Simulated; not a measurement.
# BeH2 (Ibam): Zr_Be, q = +2, part 3 of 3

One charge state (+2) of a substitutional impurity in BeH2 (Ibam), run in a cell of 72 host atoms with 1 Be taken out and 1 Zr put in.

Plane-wave PAW DFT, PBEsol; relaxation and single points of a defect supercell at fixed charge in a uniform background.

So far. Step 3 (Levels and charges at this geometry): Under PBEsol at the zone centre alone, the highest filled state is spread over 21 of 72 atoms, and the lowest empty one, 3.07 eV above it, is spread over 5 of 72 atoms.

**5. A variation**

Level of this step: plane-wave PAW DFT, PBEsol; relaxation of a defect supercell at fixed charge, one choice changed.

The first relaxation is repeated from undisplaced atoms, with a change in its input.

Input file qp2.try1/input.yaml:

```yaml
crystal:
  lattice:
    - [0.0, 8.75735956, 7.53777216]
    - [3.99332615, 0.0, 7.53777216]
    - [3.99332615, 8.75735956, 0.0]
  atoms:
    - { symbol: Be, position: [0.125, 0.625, 0.375] }
    - { symbol: Be, position: [0.375, 0.875, 0.625] }
[... 2 atom lines left out ...]
    - { symbol: Zr, position: [0.125, 0.625, 0.875] }
[... 4 atom lines left out ...]
    - { symbol: Be, position: [0.27468412, 0.72531588, 0.89340938] }
[... 2 atom lines left out ...]
    - { symbol: Be, position: [0.14340938, 0.35659062, 0.02468412] }
[... 6 atom lines left out ...]
    - { symbol: Be, position: [0.85659062, 0.64340938, 0.97531588] }
    - { symbol: Be, position: [0.22531588, 0.77468412, 0.60659062] }
[... 6 atom lines left out ...]
    - { symbol: H, position: [0.91190418, 0.74209117, 0.99854513] }
[... 4 atom lines left out ...]
    - { symbol: H, position: [0.24854513, 0.59745951, 0.66190418] }
[... 3 atom lines left out ...]
    - { symbol: H, position: [0.09745951, 0.74854513, 0.99209117] }
[... 8 atom lines left out ...]
    - { symbol: H, position: [0.46069034, 0.53930966, 0.71958051] }
[... 2 atom lines left out ...]
    - { symbol: H, position: [0.03041949, 0.46958051, 0.78930966] }
[... 3 atom lines left out ...]
    - { symbol: H, position: [0.03930966, 0.96069034, 0.78041949] }
[... 11 atom lines left out ...]
    - { symbol: H, position: [0.24209117, 0.41190418, 0.84745951] }
[... 6 atom lines left out ...]
    - { symbol: H, position: [0.83809582, 0.00790883, 0.75145487] }
  host:
    repeats: [1, 1, 1]
    atoms:
      - { symbol: Be, position: [0.125, 0.625, 0.375] }
      - { symbol: Be, position: [0.375, 0.875, 0.625] }
      # ... 70 more atoms of the perfect host
total_charge: 2
basis:
  ecutwfc: 420
  xc_grid: 2
hamiltonian:
  xc: pbesol
kpoints:
  mp_grid: { grid: [1, 1, 1] }
scf:
  occupations: { method: fermi_dirac, width: 0.01 }
  max_iter: 80
output:
  forces: true
  charged_corrections:
    epsilon: [3.63, 3.74, 3.59]
    static_epsilon: [4.37, 5.16, 5.26]
    defect_position: [0.125, 0.625, 0.875]
relax:
  f_tol: 0.02
  max_steps: 40
  escape_saddle: false
```

The run is started by

```
$ dft run input.yaml --threads 2 --pin off --max-ram 3768MiB --backend cpu --events-out ev --progress --plain --runs-dir out
```

Numbers of over 12 decimals in the logs are rounded to 6 here.

Output:

```text
[...]
Crystal: 72 atoms, lattice volume = 527.207 Å³
Basis set: ecut = 420 eV, 10305 PW (Γ), exchange–correlation on 160×120×144 points (8 copies of the dense FFT grid, shifted against one another)
Bands: 124, of which v1, the nominal top of the filled ones, is band 52 counted from 1 (51 counted from 0)
Symmetry: 4 space group operations
[...]
k-points: 1
[...]
SCF iter   1: F=—  HF=-6954.262960 eV  |F-HF|=—  |Δ(HF+E_count)|=         —  Δρ=1.09e-2  dr2=8.40e-1  ethr=1.77e-3  ⟨swp⟩=8.0  Hψ=652  notcnv=0  defer=31
[...]
SCF iter   6: F=-6953.996205 eV  HF=-6953.996205 eV  |F-HF|=1.04e-7  |Δ(HF+E_count)|=   5.47e-6  Δρ=6.84e-6  dr2=2.10e-7  ethr=5.76e-9  ⟨swp⟩=2.0  Hψ=282  notcnv=0
SCF 1 converged in 6 iterations: F = -6953.996205 eV  dr2 = 2.10e-7
[...]
relax step   1: F+E_penalty+E_count = -6953.99620493 eV  Δ(F+E_penalty+E_count) = +0.000e0 eV  max|allowed force component| = 5.641e0 eV/Å  Δτ_max = 0.0000 Å  (6 SCF iters, dr2 threshold 1.00e-5 eV, accepted)
[...]
relax step   2: F+E_penalty+E_count = -6959.63118059 eV  Δ(F+E_penalty+E_count) = -5.635e0 eV  max|allowed force component| = 2.155e0 eV/Å  Δτ_max = 0.1949 Å  (6 SCF iters, dr2 threshold 1.00e-4 eV, accepted)
[...]
relax step   5: F+E_penalty+E_count = -6962.41287231 eV  Δ(F+E_penalty+E_count) = -8.299e-2 eV  max|allowed force component| = 1.155e-1 eV/Å  Δτ_max = 0.2000 Å  (6 SCF iters, dr2 threshold 1.46e-6 eV, accepted)
[...]
relax step   8: F+E_penalty+E_count = -6962.46106080 eV  Δ(F+E_penalty+E_count) = -8.900e-4 eV  max|allowed force component| = 8.231e-3 eV/Å  Δτ_max = 0.0098 Å  (6 SCF iters, accepted)
NSCF: frozen V_eff on 1 k-points
[...]
SCF converged after 6 iterations
Free energy (F): -6962.461061 eV
[...]
Internal energy: -6962.461061 eV  (E = F + TS)
E sigma→0 (E₀):  -6962.461061 eV
Fermi energy:    0.835834 eV
[...]
--- Forces (eV/Å), atoms counted from 1 ---
  atom   1  Be     0.00000000     0.00000000    -0.00422745
  atom   2  Be     0.00000000    -0.00000000    -0.00383675
  [... 2 atoms left out ...]
  atom   5  Zr    -0.00000000     0.00000000    -0.00000000
  [... 4 atoms left out ...]
  atom  10  Be    -0.00284336     0.00404869    -0.00606558
  [... 2 atoms left out ...]
  atom  13  Be     0.00284336     0.00404869     0.00606558
  [... 6 atoms left out ...]
  atom  20  Be    -0.00284336    -0.00404869     0.00606558
  atom  21  Be     0.00284336    -0.00404869    -0.00606558
  [... 6 atoms left out ...]
  atom  28  H      0.00042103    -0.00040333    -0.00061920
  [... 4 atoms left out ...]
  atom  33  H     -0.00042103    -0.00040333     0.00061920
  [... 3 atoms left out ...]
  atom  37  H      0.00042103     0.00040333     0.00061920
  [... 15 atoms left out ...]
  atom  53  H     -0.00125818     0.00234436    -0.00106843
[...]
atom  65  H     -0.00042103     0.00040333    -0.00061920
[...]
max |Σ_I F_I| component: 2.60e-18 eV/Å
[...]
--- Band table (eV) ---
[...]
--- Relaxed structure (8 steps of the walk, 8 accepted, 0 SCFs on fresh bases) ---
  F+E_penalty+E_count = -6962.46106080 eV   max|allowed force component| = 8.231e-3 eV/Å
  atoms:
    - { symbol: Be, position: [0.129413, 0.629413, 0.370587] }
    - { symbol: Be, position: [0.378702, 0.878702, 0.621298] }
[...]
- { symbol: Zr, position: [0.125000, 0.625, 0.875] }
[...]
- { symbol: Be, position: [0.256034, 0.762168, 0.923756] }
[...]
- { symbol: Be, position: [0.173756, 0.308042, 0.006034] }
[...]
- { symbol: Be, position: [0.808042, 0.673756, 1.012168] }
    - { symbol: Be, position: [0.262168, 0.756034, 0.558042] }
[...]
- { symbol: H, position: [0.837855, 0.792708, 1.057946] }
[...]
- { symbol: H, position: [0.307946, 0.561491, 0.587855] }
    [... 3 atoms left out ...]
    - { symbol: H, position: [0.061491, 0.807946, 1.042708] }
    [... 15 atoms left out ...]
    - { symbol: H, position: [0.053308, 0.890691, 0.771004] }
    [... 11 atoms left out ...]
    - { symbol: H, position: [0.292708, 0.337855, 0.811491] }
    [... 7 atoms left out ...]
```

Elapsed: 23 s, on 2 threads of Arm Neoverse V2, shared host; peak memory 0.65 GiB.

The change under test: symmetric start. Keys that steer the run, such as step limits, occupations and the start, can differ too, as the input shows.

Relaxation path:

| step | energy less that of the first step (eV) | largest force component (eV/Å) |
| --- | --- | --- |
| 1 | 0.0000 | 5.6411 |
| 2 | -5.6350 | 2.1550 |
| 3 | -8.0615 | 0.4885 |
| 4 | -8.3337 | 0.1527 |
| 5 | -8.4167 | 0.1155 |
| 6 | -8.4593 | 0.0844 |
| 7 | -8.4640 | 0.0214 |
| 8 | -8.4649 | 0.0082 |

Forces are held to the 4 operations that the run works with; a distortion that breaks them can't arise in this run.

The atoms that moved most (Å):

| atom | dx | dy | dz | length |
| --- | --- | --- | --- | --- |
| H44 | -0.317 | -0.040 | 0.422 | 0.529 |
| H49 | 0.317 | 0.040 | 0.422 | 0.529 |
| H53 | -0.317 | 0.040 | -0.422 | 0.529 |
| H46 | 0.317 | -0.040 | -0.422 | 0.529 |
| H37 | 0.439 | 0.128 | 0.177 | 0.491 |
| H28 | 0.439 | -0.128 | -0.177 | 0.491 |
| H33 | -0.439 | -0.128 | 0.177 | 0.491 |
| H65 | -0.439 | 0.128 | -0.177 | 0.491 |

With the change (symmetric start) the relaxation ends 0.804 eV above the first.

From the caveats of place-levels on the PBEsol run of this state at the zone centre alone, each cut to its opening words:

- charge +2: how wide its charge is, is not read beside other atoms or cores, and a band state would take no correction
- charge +2: its only k-point is the zone centre, where a defect's energies can be off by tenths of an eV or more
- charge +2: its alignment with the host at atomic sites is doubtful: the mean over the far sites moves by +0.1858 eV from their farther parts to their nearer, more than [...]
- charge +2: its alignment with the host at atomic sites is doubtful: the bonds of the host's hydrogens, which are not read, differ in the charged cell from the host's by [...]

The relaxation ends 118 meV an atom lower, with a largest force component of 0.0082 eV/Å.

**6. Outcome**

```yaml
charge: +2
total_moment: none, the run has no spin polarisation
energy_gained_in_the_first_finished_relaxation_of_this_state_as_set_up: 11.02 eV, from the randomly displaced start
largest_displacement_from_the_ideal_sites: 1.02 Å
neighbours_of_zr5: H 1.88, H 1.88, H 1.90, H 1.92, H 2.10, H 2.19, H 2.19, H 2.25 Å
correction_by_place_levels_image_charge_and_alignment_pbesol: 2.95 eV
move_of_zr5_off_its_site: 0.73 Å
highest_filled_state_at_the_first_k_point: spread over 21 of 72 atoms
lowest_empty_state_at_the_first_k_point: 3.07 eV above it, spread over 5 of 72 atoms
```

What this shows: At charge +2 the cell relaxes by 11.02 eV from its start (a figure that depends in part on that start) in its first finished relaxation; after the last one (PBEsol) atoms stand up to 1.02 Å from the ideal sites; at the first k-point the highest filled state is spread over 21 of 72 atoms and the lowest empty one lies 3.07 eV above it. place-levels (PBEsol) holds charge +2 at 0 μB, and puts (+2/+1) at 1.65 eV above the valence top, with a gap of 5.00 eV. The energy fell by 11.024 eV from the randomly displaced start; against the sites as typed, H33 ends farthest off, by 1.02 Å, once the mean shift is taken out. Zr5 ends 0.73 Å from where it was put, so the defect's name tells the start alone. Atoms in the farther half of the cell moved by 0.12 Å (median): the host may distort by itself, the coarse k-points may move its atoms, or the cell is too small for the defect's strain, so these moves and energies may not be those of an isolated defect. With the change (symmetric start) the relaxation ends 0.804 eV above the first. Keep in mind: sampling at the zone centre alone can move energies of charged and open-shell states by tenths of an eV or more in cells of this size; the images are only 8.0 Å apart; PBEsol makes the gap too small and tends to spread out bound carriers.

[Logs are printed without paths, hosts, clocks, repeated set-up lines and the standing remarks that a program may print on its own settings, such as how far it seeks lower states.]

[Hosts, paths, dates, database ids (printed as entryN), source tags and the programs' standing remarks are cut or masked in the printed files.]

[A defect's name tells the site on which it was built; relaxed atoms can leave that site.]

[For some hosts the program warned that the k-mesh of the response run may be too coarse for force constants and the static dielectric constant; such warnings are not shown here.]
